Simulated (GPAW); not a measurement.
# Optical spectrum of ZnS, level by level, part 2 of 2

Settings are changed, step by step, from a base run on ZnS. The cell comes from an older database entry, whose edges can differ from later determinations, mostly by under a per cent.

GPAW 26.7.0; DFT, LDA, plane-wave PAW (GPAW data sets), scalar-relativistic, RPA, optical limit.

So far, electronic dielectric constant ε∞, mean over x, y and z (by symmetry where fewer were run): step 4 (dielectric function, RPA) 5.96.

The database entry behind the starting cell differs from later determinations by our own check (about 0.1 % short), so it need not match the best structure at ambient conditions.

## Step 7: Local-field cutoff, 100 eV (continued)

The Im ε has structure finer than the step of the table below, so its rows give means over 1 eV, whole bins alone (the curve runs from 0 to 19.9 eV). Peaks (eV: height): base run 4.5: 6.85, 5.8: 12.9, 7.7: 6.87; local-field cutoff, 100 eV 4.5: 6.80, 5.8: 12.9, 7.7: 6.90.

The runs together. Table of Im ε by photon energy; means over each step:

```
photon energy (eV)  base run  local-field cutoff, 100 eV
                 1    0.0577                      0.0574
                 2     0.672                       0.668
                 3      1.63                        1.61
                 4      4.64                        4.60
                 5      5.76                        5.73
                 6      10.1                        10.2
                 7      5.25                        5.27
                 8      5.63                        5.65
                 9      3.62                        3.63
                10      2.39                        2.39
                11      2.05                        2.05
                12      1.56                        1.56
                13      1.26                        1.25
                14     0.968                       0.968
                15     0.638                       0.638
                16     0.500                       0.501
                17     0.464                       0.464
                18     0.402                       0.402
                19     0.459                       0.459
```

ε∞ goes from 5.96 to 5.95 and the main peak stays at 5.78 eV, at about the same cost with the bands' step included (this step alone took 7.8 s, against 6.5 s).

## Step 8: Broadening, 0.3 eV

The broadening is typed; it stands in for lifetimes and for the finite mesh, and it sets peak heights.

The input, df.py:

```python
from gpaw.response.df import DielectricFunction

df = DielectricFunction('full.gpw', frequencies={'type': 'nonlinear', 'domega0': 0.03, 'omega2': 8},
                        ecut=80,
                        eta=0.3,
                        nbands=30,
                        txt='df.txt')
for direction in ['x']:
    df.get_dielectric_function(xc='RPA', direction=direction, filename=f'df_{direction}.csv')
```

Run with:

```console
$ OMP_NUM_THREADS=1 python df.py
```

Numbers of over 12 decimals in the logs are rounded to 6 here.

What it wrote:

```text
Using integrator: PointIntegrator
NonLinearFrequencyDescriptor(from 0.000 to 47.611 eV, 459 points)
Nonperiodic BCs:  [False False False]
Using integrator: PointIntegrator
NonLinearFrequencyDescriptor(from 0.000 to 47.611 eV, 459 points)
Nonperiodic BCs:  [False False False]

Calculating chi0 body with:
    Ground state adapter containing:
    Number of spins: 1
    Number of kpoints: 1728
    Number of irreducible kpoints: 72
    Number of completely occupied states: 9
    Number of partially occupied states: 9

    Linear response parametrization:
    q_c: [0.0, 0.0, 0.0]
[...]
Calculating chi0 optical extensions with:
    Ground state adapter containing:
    Number of spins: 1
    Number of kpoints: 1728
    Number of irreducible kpoints: 72
    Number of completely occupied states: 9
    Number of partially occupied states: 9

    Linear response parametrization:
    Number of frequency points: 459
    Planewave cutoff: 80.0
    Number of bands: 30
    Number of planewaves: 59
    Broadening (eta): 0.3
Integrating chi0 head and wings.

Symmetries of q_c:
    Direct symmetries (Uq -> q): 24
    Indirect symmetries (TUq -> q): 24
In total 48 allowed symmetries.

72 groups of equivalent kpoints. 95.833333% reduction.

Integral kind: spectral function wings
```

The job ended after 6.3 s (1 thread of Arm Neoverse V2, shared host; peak memory 0.29 GiB).

Numbers from this step:

```
electronic dielectric constant ε∞, mean over x, y and z (by symmetry where fewer were run) : 5.942
main peak of Im epsilon, first axis                                                        : 5.886 eV
```

The Im ε has structure finer than the step of the table below, so its rows give means over 0.5 eV, whole bins alone (the curve runs from 0 to 19.9 eV). Peaks (eV: height): base run 4.47: 6.85, 5.77: 12.9, 7.67: 6.87; broadening, 0.3 eV 5.87: 9.33.

The runs together. Im ε against photon energy; means over each step:

| photon energy (eV) | base run | broadening, 0.3 eV |
| --- | --- | --- |
| 0.5 | 0.0219 | 0.0646 |
| 1.0 | 0.0524 | 0.152 |
| 1.5 | 0.161 | 0.342 |
| 2.0 | 0.517 | 0.718 |
| 2.5 | 1.31 | 1.30 |
| 3.0 | 1.54 | 1.80 |
| 3.5 | 2.81 | 2.84 |
| 4.0 | 4.44 | 4.28 |
| 4.5 | 6.05 | 5.38 |
| 5.0 | 5.32 | 5.64 |
| 5.5 | 7.99 | 7.53 |
| 6.0 | 11.2 | 9.10 |
| 6.5 | 7.30 | 6.98 |
| 7.0 | 4.70 | 5.30 |
| 7.5 | 6.29 | 5.72 |
| 8.0 | 5.53 | 5.26 |
| 8.5 | 4.54 | 4.39 |
| 9.0 | 3.50 | 3.56 |
| 9.5 | 2.83 | 2.91 |
| 10.0 | 2.34 | 2.47 |
| 10.5 | 2.40 | 2.33 |
| 11.0 | 1.98 | 2.04 |
| 11.5 | 1.75 | 1.79 |
| 12.0 | 1.56 | 1.60 |
| 12.5 | 1.48 | 1.46 |
| 13.0 | 1.18 | 1.26 |
| 13.5 | 1.19 | 1.16 |
| 14.0 | 0.948 | 0.980 |
| 14.5 | 0.737 | 0.798 |
| 15.0 | 0.632 | 0.685 |
| 15.5 | 0.590 | 0.617 |
| 16.0 | 0.502 | 0.541 |
| 16.5 | 0.428 | 0.484 |
| 17.0 | 0.471 | 0.486 |
| 17.5 | 0.449 | 0.461 |
| 18.0 | 0.376 | 0.423 |
| 18.5 | 0.438 | 0.445 |
| 19.0 | 0.462 | 0.462 |
| 19.5 | 0.469 | 0.463 |

ε∞ goes from 5.96 to 5.94 and the main peak goes from 5.78 to 5.89 eV, at about the same cost with the bands' step included (this step alone took 6.3 s, against 6.5 s).

## Step 9: Runs side by side

Times include the step that made the bands; memory is that of the last step alone.

Times are for 1 thread of Arm Neoverse V2, shared host. Results by setting:

| no. | run | electronic dielectric constant ε∞, mean over x, y and z (by symmetry where fewer were run) | main peak of Im epsilon, first axis (eV) | time | memory (GiB) |
| --- | --- | --- | --- | --- | --- |
| 1 | dielectric function, RPA | 5.958 | 5.782 | 46 s | 0.29 |
| 2 | ALDA kernel | 6.237 | 5.766 | 47 s | 0.65 |
| 3 | fewer bands | 5.898 | 5.783 | 44 s | 0.27 |
| 4 | local-field cutoff, 100 eV | 5.946 | 5.783 | 47 s | 0.38 |
| 5 | broadening, 0.3 eV | 5.942 | 5.886 | 46 s | 0.29 |

## Step 10: Results

| Property | Result |
| --- | --- |
| electronic dielectric constant ε∞, mean over x, y and z (by symmetry where fewer were run) (RPA) | 5.96 |
| main peak of Im epsilon, first axis | 5.78 eV |

ε∞ moves most in “ALDA kernel” (+5 %) and “fewer bands” (-1 %). It changes by under 1 % in “broadening, 0.3 eV” and “local-field cutoff, 100 eV”. On the mesh the gap is 1.86 eV and the least direct gap 1.86 eV. Across the runs of step 9 the electronic dielectric constant ε∞, mean over x, y and z (by symmetry where fewer were run) runs from 5.90 (fewer bands) to 6.24 (ALDA kernel). In the base spectrum excitons and phonon-assisted transitions are missing; LDA gaps are as a rule too small, which pulls the onset down and ε∞ up. The sum runs over mesh points, so small or evenly spaced maxima can still be ripples of the mesh. In this version of GPAW the matrix elements of the optical limit are incomplete, which can lower ε − 1 by up to a tenth where first-row anions or d states rule, and shift it by more in d metals.

[Machine, clock and banner lines and Python warnings are left out of the logs.]

[Logs are printed without paths, hosts, clocks, repeated set-up lines and the standing remarks that a program may print on its own settings, such as how far it seeks lower states.]

[Hosts, paths, dates, database ids (printed as entryN), source tags and the programs' standing remarks are cut or masked in the printed files.]
